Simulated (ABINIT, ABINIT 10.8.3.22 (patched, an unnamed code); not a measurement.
# Li3OBr (Pm-3m): bands and cutoff in G0W0 with ABINIT

Wanted: a converged G0W0 gap of Li3OBr (Pm-3m), or an estimate of the limit.

Main program and level: ABINIT 10.8.3.22 (patched build); LDA and many-body steps on it, plane waves.

### 1. The starting structure

Symmetry: Pm-3m, No. 221, cubic system. The conventional cell has a = 3.949 Å, b = 3.949 Å, c = 3.949 Å, α = 90.00°, β = 90.00°, γ = 90.00°. Li has 2 O at 1.97 Å and 8 Li at 2.79 Å and 4 Br at 2.79 Å nearest. Nearest to Br lie 12 Li at 2.79 Å. Nearest to O lie 6 Li at 1.97 Å. Farther neighbours and most contacts between anions are not listed.

As a file:

```cif
data_structure
_symmetry_space_group_name_H-M 'P 1'
_symmetry_Int_Tables_number 1
_cell_length_a 3.9486
_cell_length_b 3.9486
_cell_length_c 3.9486
_cell_angle_alpha 90.000
_cell_angle_beta 90.000
_cell_angle_gamma 90.000
_cell_volume 61.57
loop_
_atom_site_label
_atom_site_type_symbol
_atom_site_fract_x
_atom_site_fract_y
_atom_site_fract_z
_atom_site_occupancy
Li1 Li 0.50000 0.00000 0.00000 1
Li2 Li 0.00000 0.00000 0.50000 1
Li3 Li 0.00000 0.50000 0.00000 1
Br4 Br 0.50000 0.50000 0.50000 1
O5 O 0.00000 0.00000 0.00000 1
```

The cell and positions are those that the Materials Project relaxed with its own functionals (PBE, PBE+U or r2SCAN), kept fixed.

### 2. Empty states on the mesh, 2×2×2 mesh, 121 bands

This step: ABINIT 10.8.3.22 (patched build); DFT, LDA, plane waves, norm-conserving pseudopotentials.

The sums over transitions need many empty states on a uniform mesh; this step solves for them.

Input file run.abi:

```
acell 3*1.0 Angstrom
rprim 
  3.948643000000 0.000000000000 0.000000000000
  0.000000000000 3.948643000000 0.000000000000
  0.000000000000 0.000000000000 3.948643000000
ntypat 3
znucl 3 35 8
natom 5
typat 1 1 1 2 3
xred 
  0.500000000000 0.000000000000 0.000000000000
  0.000000000000 0.000000000000 0.500000000000
  0.000000000000 0.500000000000 0.000000000000
  0.500000000000 0.500000000000 0.500000000000
  0.000000000000 0.000000000000 0.000000000000
pp_dirpath "pseudos"
pseudos "Li.upf, Br.upf, O.upf"
ecut 36
ngkpt 2 2 2
nshiftk 1
shiftk 0 0 0
kptopt 1
chksymbreak 0
iscf -2
irdden 1
istwfk *1
nband 121
nbdbuf 10
tolwfr 1e-09
nstep 60
prtvol 0
indata_prefix "in"
outdata_prefix "out"
tmpdata_prefix "tmp"
```

The run is started by

```sh
$ abinit run.abi > log
```

Numbers of over 12 decimals in the logs are rounded to 6 here.

What it wrote:

```text
.Version 10.8.3.22 of ABINIT. v10.8.2 released Aug 2026.

 Symmetries : space group Pm -3 m (#221); Bravais cP (primitive cubic)
[... echo of the input left out ...]
== DATASET  1 ==================================================================
-   mpi_nproc: 1, omp_nthreads: -1 (-1 if OMP is not activated)

--- !DatasetInfo
iteration_state: {dtset: 1, }
dimensions: {natom: 5, nkpt: 4, mband: 121, nsppol: 1, nspinor: 1, nspden: 1, mpw: 4337, }
cutoff_energies: {ecut:  36.0, pawecutdg:  -1.0, }
[...]
2.75119    2.75897    2.75897    2.75897    2.78200    2.78200    2.85223    2.87217
   2.87217    2.87217    2.91805    2.93663    2.93663    2.93664    2.97380    2.97402
   3.00223
 prteigrs : prtvol=0 or 1, do not print more k-points.

== END DATASET(S) ==============================================================
================================================================================

 -outvars: echo values of variables after computation  --------
            nband         121
             nkpt           4
          spgroup         221
 [... the other variables as echoed above ...]

 Calculation completed.
```

Elapsed: 47 s, on 1 MPI rank of Arm Neoverse V2, shared host; peak memory 0.1 GiB.

This step gave:

| Item | Value |
| --- | --- |
| gap | 4.253 eV |
| k of the valence top | 0.5, 0.5, 0 |
| k of the conduction bottom | 0.5, 0.5, 0 |
| least direct gap | 4.253 eV |
| k points computed | 4 |
| lowest point of the top converged band, above the valence top | 72.5167 eV |

On this mesh the gap is 4.253 eV.

The density comes from a self-consistent run that is not shown.

### 3. Screening, 2×2×2 mesh, 23 bands, screening to 62.6 eV

The RPA dielectric matrix is built and inverted for each q.

This step: RPA screening on LDA, plane waves, norm-conserving pseudopotentials.

run.abi, as its differences from that of step 2:

```diff
@@ -23,10 +23,11 @@
 chksymbreak 0
-iscf -2
-irdden 1
 istwfk *1
-nband 121
-nbdbuf 10
-tolwfr 1e-09
-nstep 60
-prtvol 0
+occopt 1
+irdwfk 1
+optdriver 3
+nband 23
+ecuteps 2.3
+inclvkb 2
+awtr 1
+symchi 1
 indata_prefix "in"
```

The run is started by

```sh
$ abinit run.abi > log
```

What it wrote:

```text
.Version 10.8.3.22 of ABINIT. v10.8.2 released Aug 2026.

 Symmetries : space group Pm -3 m (#221); Bravais cP (primitive cubic)
[... echo of the input left out ...]
== DATASET  1 ==================================================================
-   mpi_nproc: 1, omp_nthreads: -1 (-1 if OMP is not activated)

--- !DatasetInfo
iteration_state: {dtset: 1, }
dimensions: {natom: 5, nkpt: 4, mband: 23, nsppol: 1, nspinor: 1, nspden: 1, mpw: 4337, }
cutoff_energies: {ecut:  36.0, pawecutdg:  -1.0, }
electrons: {nelect:   2.20000000E+01, charge:   0.00000000E+00, occopt:   1.00000000E+00, tsmear:   1.00000000E-02, }

 SCREENING: Calculation of the susceptibility and dielectric matrices

 Based on a program developped by R.W. Godby, V. Olevano, G. Onida, and L. Reining.
 Incorporated in ABINIT by V. Olevano, G.-M. Rignanese, and M. Torrent.
.Using double precision arithmetic ; gwpc =  8

[... cell and pseudopotentials left out ...]
--------------------------------------------------------------------------------

 ==== K-mesh for the wavefunctions ====
 Number of points in the irreducible wedge :     4
[... list of points left out ...]
 Together with 48 symmetry operations and time-reversal symmetry
 yields     8 points in the full Brillouin Zone.

 ==== Q-mesh for the screening function ====
 Number of points in the irreducible wedge :     4
[... list of points left out ...]
 Together with 48 symmetry operations and time-reversal symmetry
 yields     8 points in the full Brillouin Zone.

 setmesh: FFT mesh size selected  =    25x   25x   25
          total number of points  =        15625

 vcoul_init : cutoff-mode = AUXILIARY_FUNCTION
 q-points for optical limit:   1
     1)      0.000010    0.000020    0.000030

- screening: taking advantage of time-reversal symmetry
- Maximum band index for partially occupied states nbvw = 11
- Remaining bands to be divided among processors   nbcw = 12
- Number of bands treated by each node ~12

 Number of electrons calculated from density =   22.0000; Expected =   22.0000
 average of density, n =  0.052952
 r_s =    1.6520
 omega_plasma =   22.1971 [eV]

 calculating chi0 at frequencies [eV] :
  1    0.000000E+00    0.000000E+00
  2    0.000000E+00    2.219713E+01

--------------------------------------------------------------------------------
  q-point number  1        q = ( 0.000000, 0.000000, 0.000000) [r.l.u.]
--------------------------------------------------------------------------------
[... chi0 elements left out ...]
 For q-point:  0.000010 0.000020 0.000030
  dielectric constant =   4.3999
  dielectric constant without local fields =   4.8711

  Average fulfillment of the sum rule on Im[epsilon] for q-point    1 :     19.08  [%]
[... wings left out ...]
  q-point number  2        q = ( 0.500000, 0.000000, 0.000000) [r.l.u.]
--------------------------------------------------------------------------------
[... chi0 elements left out ...]
  Average fulfillment of the sum rule on Im[epsilon] for q-point    2 :     33.48  [%]

 [... 2 further q-points ...]
```

It took 3.1 s on 1 MPI rank; peak memory 0.15 GiB.

Numbers from this step:

```yaml
eps_infinity_with_local_fields_on_this_mesh_along_the_program_s_q_direction: 4.400
the_same_without_local_fields: 4.871
plasma_frequency: 22.20 eV
plane_waves_in_the_screening_matrix: 81
```

Local fields lower ε∞ by 10 %. On a Γ-centred mesh this coarse the value itself is usually too large, while a short band sum pulls it down.

### 4. 23 bands, 62.6 eV

The self-energy is evaluated for the states that the input lists, and the levels follow from it, in one-shot runs by the linearised quasiparticle equation.

This step: G0W0 on LDA, plane waves, norm-conserving pseudopotentials.

run.abi, as its differences from that of step 3:

```diff
@@ -26,8 +26,17 @@
 irdwfk 1
-optdriver 3
+optdriver 4
 nband 23
+gwcalctyp 0
+ecutsigx 36
+symsigma 1
+nkptgw 2
+kptgw 
+  0.5000000000 0.5000000000 0.0000000000
+  0.0000000000 0.0000000000 0.0000000000
+bdgw 
+  10 13
+  9 14
 ecuteps 2.3
-inclvkb 2
-awtr 1
-symchi 1
+irdscr 1
+ppmodel 1
 indata_prefix "in"
```

The run is started by

```sh
$ abinit run.abi > log
```

What it wrote:

```text
.Version 10.8.3.22 of ABINIT. v10.8.2 released Aug 2026.

 Symmetries : space group Pm -3 m (#221); Bravais cP (primitive cubic)
[... echo of the input left out ...]
== DATASET  1 ==================================================================
-   mpi_nproc: 1, omp_nthreads: -1 (-1 if OMP is not activated)

--- !DatasetInfo
iteration_state: {dtset: 1, }
dimensions: {natom: 5, nkpt: 4, mband: 23, nsppol: 1, nspinor: 1, nspden: 1, mpw: 4337, }
cutoff_energies: {ecut:  36.0, pawecutdg:  -1.0, }
electrons: {nelect:   2.20000000E+01, charge:   0.00000000E+00, occopt:   1.00000000E+00, tsmear:   1.00000000E-02, }

 SIGMA: Calculation of the GW corrections

 Based on a program developped by R.W. Godby, V. Olevano, G. Onida, and L. Reining.
 Incorporated in ABINIT by V. Olevano, G.-M. Rignanese, and M. Torrent.
.Using double precision arithmetic ; gwpc =  8

[... cell and pseudopotentials left out ...]
--------------------------------------------------------------------------------

 ==== K-mesh for the wavefunctions ====
 Number of points in the irreducible wedge :     4
[... list of points left out ...]
 Together with 48 symmetry operations and time-reversal symmetry
 yields     8 points in the full Brillouin Zone.

 ==== Q-mesh for screening function ====
 Number of points in the irreducible wedge :     4
[... list of points left out ...]
 Together with 48 symmetry operations and time-reversal symmetry
 yields     8 points in the full Brillouin Zone.

 vcoul_init : cutoff-mode = AUXILIARY_FUNCTION
 q-points for optical limit:   1
     1)      0.000010    0.000020    0.000030
 setmesh: FFT mesh size selected  =    45x   45x   45
          total number of points  =        91125

 Number of electrons calculated from density =   22.0000; Expected =   22.0000
 average of density, n =  0.052952
 r_s =    1.6520
 omega_plasma =   22.1971 [eV]

 === KS Band Gaps ===
  >>>> For spin  1
   Minimum direct gap =   4.2527 [eV], located at k-point      :   0.5000  0.5000  0.0000
   Fundamental gap    =   4.2527 [eV], Top of valence bands at :   0.5000  0.5000  0.0000
                                       Bottom of conduction at :   0.5000  0.5000  0.0000
 SIGMA fundamental parameters:
 PLASMON POLE MODEL  1
 number of plane-waves for SigmaX                 4337
 number of plane-waves for SigmaC and W             81
 number of plane-waves for wavefunctions          4337
 number of bands                                    23
 number of independent spin polarizations            1
 number of spinorial components                      1
 number of k-points in IBZ                           4
 number of q-points in IBZ                           4
 number of symmetry operations                      48
 number of k-points in BZ                            8
 number of q-points in BZ                            8
 number of frequencies for dSigma/dE                 9
 frequency step for dSigma/dE [eV]                0.25
 number of omega for Sigma on real axis              0
 max omega for Sigma on real axis  [eV]           0.00
 zcut for avoiding poles [eV]                     0.10

 EPSILON^-1 parameters (SCR file):
 dimension of the eps^-1 matrix on file             81
 dimension of the eps^-1 matrix used                81
 number of plane-waves for wavefunctions          4337
 number of bands                                    23
 number of q-points in IBZ                           4
 number of frequencies                               2
 number of real frequencies                          1
 number of imag frequencies                          1

 matrix elements of self-energy operator (all in [eV])

 Perturbative Calculation

--- !SelfEnergy_ee
iteration_state: {dtset: 1, }
kpoint     : [   0.500,    0.500,    0.000, ]
spin       : 1
KS_gap     :    4.253
QP_gap     :    6.356
Delta_QP_KS:    2.103
data: !SigmaeeData |
     Band     E0 <VxcDFT>   SigX SigC(E0)      Z dSigC/dE  Sig(E)    E-E0       E
       10   1.879 -17.936 -22.847   4.611   0.772  -0.296 -18.168  -0.231   1.648
       11   1.879 -17.936 -22.847   4.611   0.772  -0.296 -18.168  -0.231   1.648
       12   6.132  -8.594  -3.577  -2.795   0.842  -0.187  -6.722   1.872   8.004
       13   7.831 -10.111  -5.108  -2.710   0.840  -0.191  -8.186   1.925   9.756

--- !SelfEnergy_ee
iteration_state: {dtset: 1, }
kpoint     : [   0.000,    0.000,    0.000, ]
spin       : 1
KS_gap     :    4.876
QP_gap     :    6.894
Delta_QP_KS:    2.018
data: !SigmaeeData |
     Band     E0 <VxcDFT>   SigX SigC(E0)      Z dSigC/dE  Sig(E)    E-E0       E
        9   1.464 -16.850 -21.555   4.396   0.778  -0.285 -17.090  -0.240   1.224
       10   1.464 -16.850 -21.555   4.396   0.778  -0.285 -17.090  -0.240   1.224
       11   1.464 -16.850 -21.555   4.396   0.778  -0.285 -17.090  -0.240   1.224
       12   6.340 -10.237  -5.215  -2.893   0.835  -0.198  -8.459   1.778   8.118
       13   8.012  -8.680  -3.736  -2.712   0.841  -0.189  -6.803   1.878   9.890
       14   8.012  -8.680  -3.736  -2.712   0.841  -0.189  -6.803   1.878   9.890

== END DATASET(S) ==============================================================
================================================================================

 -outvars: echo values of variables after computation  --------
           etotal      0.0000000000E+00
            nband          23
             nkpt           4
          spgroup         221
 [... the other variables as echoed above ...]

 Calculation completed.
```

The job ended after 2.9 s (1 MPI rank; peak memory 0.18 GiB).

This step gave:

| Item | Value |
| --- | --- |
| G0W0 gap on the points computed | 6.356 eV |
| starting gap on the mesh | 4.253 eV |
| k of the valence top | 0.5, 0.5, 0 |
| k of the conduction bottom | 0.5, 0.5, 0 |
| Z at the valence top | 0.772 |
| Z at the conduction bottom | 0.842 |
| least direct G0W0 gap on the computed points | 6.356 eV |

The gap on the mesh goes from 4.25 eV to 6.36 eV, a correction of +2.10 eV.

### 5. Screening, 2×2×2 mesh, 51 bands, screening to 114.3 eV

This step: RPA screening on LDA, plane waves, norm-conserving pseudopotentials.

run.abi, as its differences from that of step 4:

```diff
@@ -26,17 +26,8 @@
 irdwfk 1
-optdriver 4
-nband 23
-gwcalctyp 0
-ecutsigx 36
-symsigma 1
-nkptgw 2
-kptgw 
-  0.5000000000 0.5000000000 0.0000000000
-  0.0000000000 0.0000000000 0.0000000000
-bdgw 
-  10 13
-  9 14
-ecuteps 2.3
-irdscr 1
-ppmodel 1
+optdriver 3
+nband 51
+ecuteps 4.2
+inclvkb 2
+awtr 1
+symchi 1
 indata_prefix "in"
```

The run is started by

```sh
$ abinit run.abi > log
```

What it wrote:

```text
.Version 10.8.3.22 of ABINIT. v10.8.2 released Aug 2026.

 Symmetries : space group Pm -3 m (#221); Bravais cP (primitive cubic)
[... echo of the input left out ...]
== DATASET  1 ==================================================================
-   mpi_nproc: 1, omp_nthreads: -1 (-1 if OMP is not activated)

--- !DatasetInfo
iteration_state: {dtset: 1, }
dimensions: {natom: 5, nkpt: 4, mband: 51, nsppol: 1, nspinor: 1, nspden: 1, mpw: 4337, }
cutoff_energies: {ecut:  36.0, pawecutdg:  -1.0, }
electrons: {nelect:   2.20000000E+01, charge:   0.00000000E+00, occopt:   1.00000000E+00, tsmear:   1.00000000E-02, }

 SCREENING: Calculation of the susceptibility and dielectric matrices

 Based on a program developped by R.W. Godby, V. Olevano, G. Onida, and L. Reining.
 Incorporated in ABINIT by V. Olevano, G.-M. Rignanese, and M. Torrent.
.Using double precision arithmetic ; gwpc =  8

[... cell and pseudopotentials left out ...]
--------------------------------------------------------------------------------

 ==== K-mesh for the wavefunctions ====
 Number of points in the irreducible wedge :     4
[... list of points left out ...]
 Together with 48 symmetry operations and time-reversal symmetry
 yields     8 points in the full Brillouin Zone.

 ==== Q-mesh for the screening function ====
 Number of points in the irreducible wedge :     4
[... list of points left out ...]
 Together with 48 symmetry operations and time-reversal symmetry
 yields     8 points in the full Brillouin Zone.

 setmesh: FFT mesh size selected  =    27x   27x   27
          total number of points  =        19683

 vcoul_init : cutoff-mode = AUXILIARY_FUNCTION
 q-points for optical limit:   1
     1)      0.000010    0.000020    0.000030

- screening: taking advantage of time-reversal symmetry
- Maximum band index for partially occupied states nbvw = 11
- Remaining bands to be divided among processors   nbcw = 40
- Number of bands treated by each node ~40

 Number of electrons calculated from density =   22.0000; Expected =   22.0000
 average of density, n =  0.052952
 r_s =    1.6520
 omega_plasma =   22.1971 [eV]

 calculating chi0 at frequencies [eV] :
  1    0.000000E+00    0.000000E+00
  2    0.000000E+00    2.219713E+01

--------------------------------------------------------------------------------
  q-point number  1        q = ( 0.000000, 0.000000, 0.000000) [r.l.u.]
--------------------------------------------------------------------------------
[... chi0 elements left out ...]
 For q-point:  0.000010 0.000020 0.000030
  dielectric constant =   4.4573
  dielectric constant without local fields =   5.0064

  Average fulfillment of the sum rule on Im[epsilon] for q-point    1 :     49.18  [%]
[... wings left out ...]
  q-point number  2        q = ( 0.500000, 0.000000, 0.000000) [r.l.u.]
--------------------------------------------------------------------------------
[... chi0 elements left out ...]
  Average fulfillment of the sum rule on Im[epsilon] for q-point    2 :     59.79  [%]

 [... 2 further q-points ...]
```

It took 6.4 s on 1 MPI rank; peak memory 0.17 GiB.

Numbers from this step:

| Property | Result |
| --- | --- |
| ε∞ with local fields, on this mesh, along the program's q direction | 4.457 |
| the same without local fields | 5.006 |
| plasma frequency | 22.20 eV |
| plane waves in the screening matrix | 171 |

(Part 1 of 2 ends here.)

[Paths, hosts, dates, memory and timing lines, banners, echoed tables and standing remarks are left out of the program output.]

[Logs are printed without paths, hosts, clocks, repeated set-up lines and the standing remarks that a program may print on its own settings, such as how far it seeks lower states.]

[Runs of the session that timed out or met a known fault of the program may be left out.]

[Hosts, paths, dates, database ids (printed as entryN), source tags and the programs' standing remarks are cut or masked in the printed files.]

[G0W0 gaps are taken among the corrected bands and points alone; a level outside them can change the order at an edge.]

[Where the unnamed code stands beside ABINIT at settings called matched, ABINIT's density can come from a denser mesh and the files from another edition; pairs whose starting gaps differed by over 0.03 eV were left out, so agreement reads better than it is.]
